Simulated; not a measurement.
# Calculated records

NiI2 (model structure) sheet: optical absorption. The cell holds 3 atoms: 2 I and 1 Ni. Its edges and angles: a = 4.014 Å, b = 4.014 Å, c = 18.130 Å, α = 90.0°, β = 90.0°, γ = 120.0°. All Mg replaced by Ni in a single layer of MgI2. Vacuum lies along c. The calculation used DFT, PBE+U, plane-wave PAW, default files, scalar-relativistic, independent-particle optical response without local fields (and 2 further levels or steps), with response mesh 15×15×1, line width 0.1 eV, cutoff 420 eV, Gaussian occupations, smearing width 0.02 eV, geometry relaxed, collinear spin, starting moments 0 0 1 μB in one of its runs. The gap on the path is 1.54 eV, the static polarisability along x is 3.09 Å and the onset (0.5 % absorbance, or the direct gap if higher) is 2.01 eV. The strongest absorbance peak is 6.75 eV and the peak absorbance is 19.9 %. It took 3 runs, 2.7 min in all on 4 threads of Arm Neoverse V2, shared host (the runs of this entry). At this level (PBE+U, independent particles) the NiI2 sheet has a static in-plane polarisability of 3.09 Å and absorbs 3.1 % of green light at normal incidence. Lines 0.1 eV wide carry a tail of absorption under the direct gap, past the threshold already at 1.94 eV. The run is spin-polarised, with a total moment of 2.00 μB a cell (absolute 2.06). Values taken over the cell's volume include its vacuum. The program's warnings: optics gap not shown off mesh. Excitons and phonon-assisted transitions are missing, and so are local fields. Spin-orbit coupling is left out although heavy atoms are present. The magnetic state comes from one start and need not be the lowest.

```
I Ni
1.0
     4.01401    0.00000    0.00000
    -2.00700    3.47623    0.00000
     0.00000    0.00000   18.13000
I Ni
2 1
Direct
  0.00000 0.00000 0.58637
  0.66667 0.33333 0.41363
  0.33333 0.66667 0.50000
```

[Logs are printed without paths, hosts, clocks, repeated set-up lines and the standing remarks that a program may print on its own settings, such as how far it seeks lower states.]

[Hosts, paths, dates, database ids (printed as entryN), source tags and the programs' standing remarks are cut or masked in the printed files.]
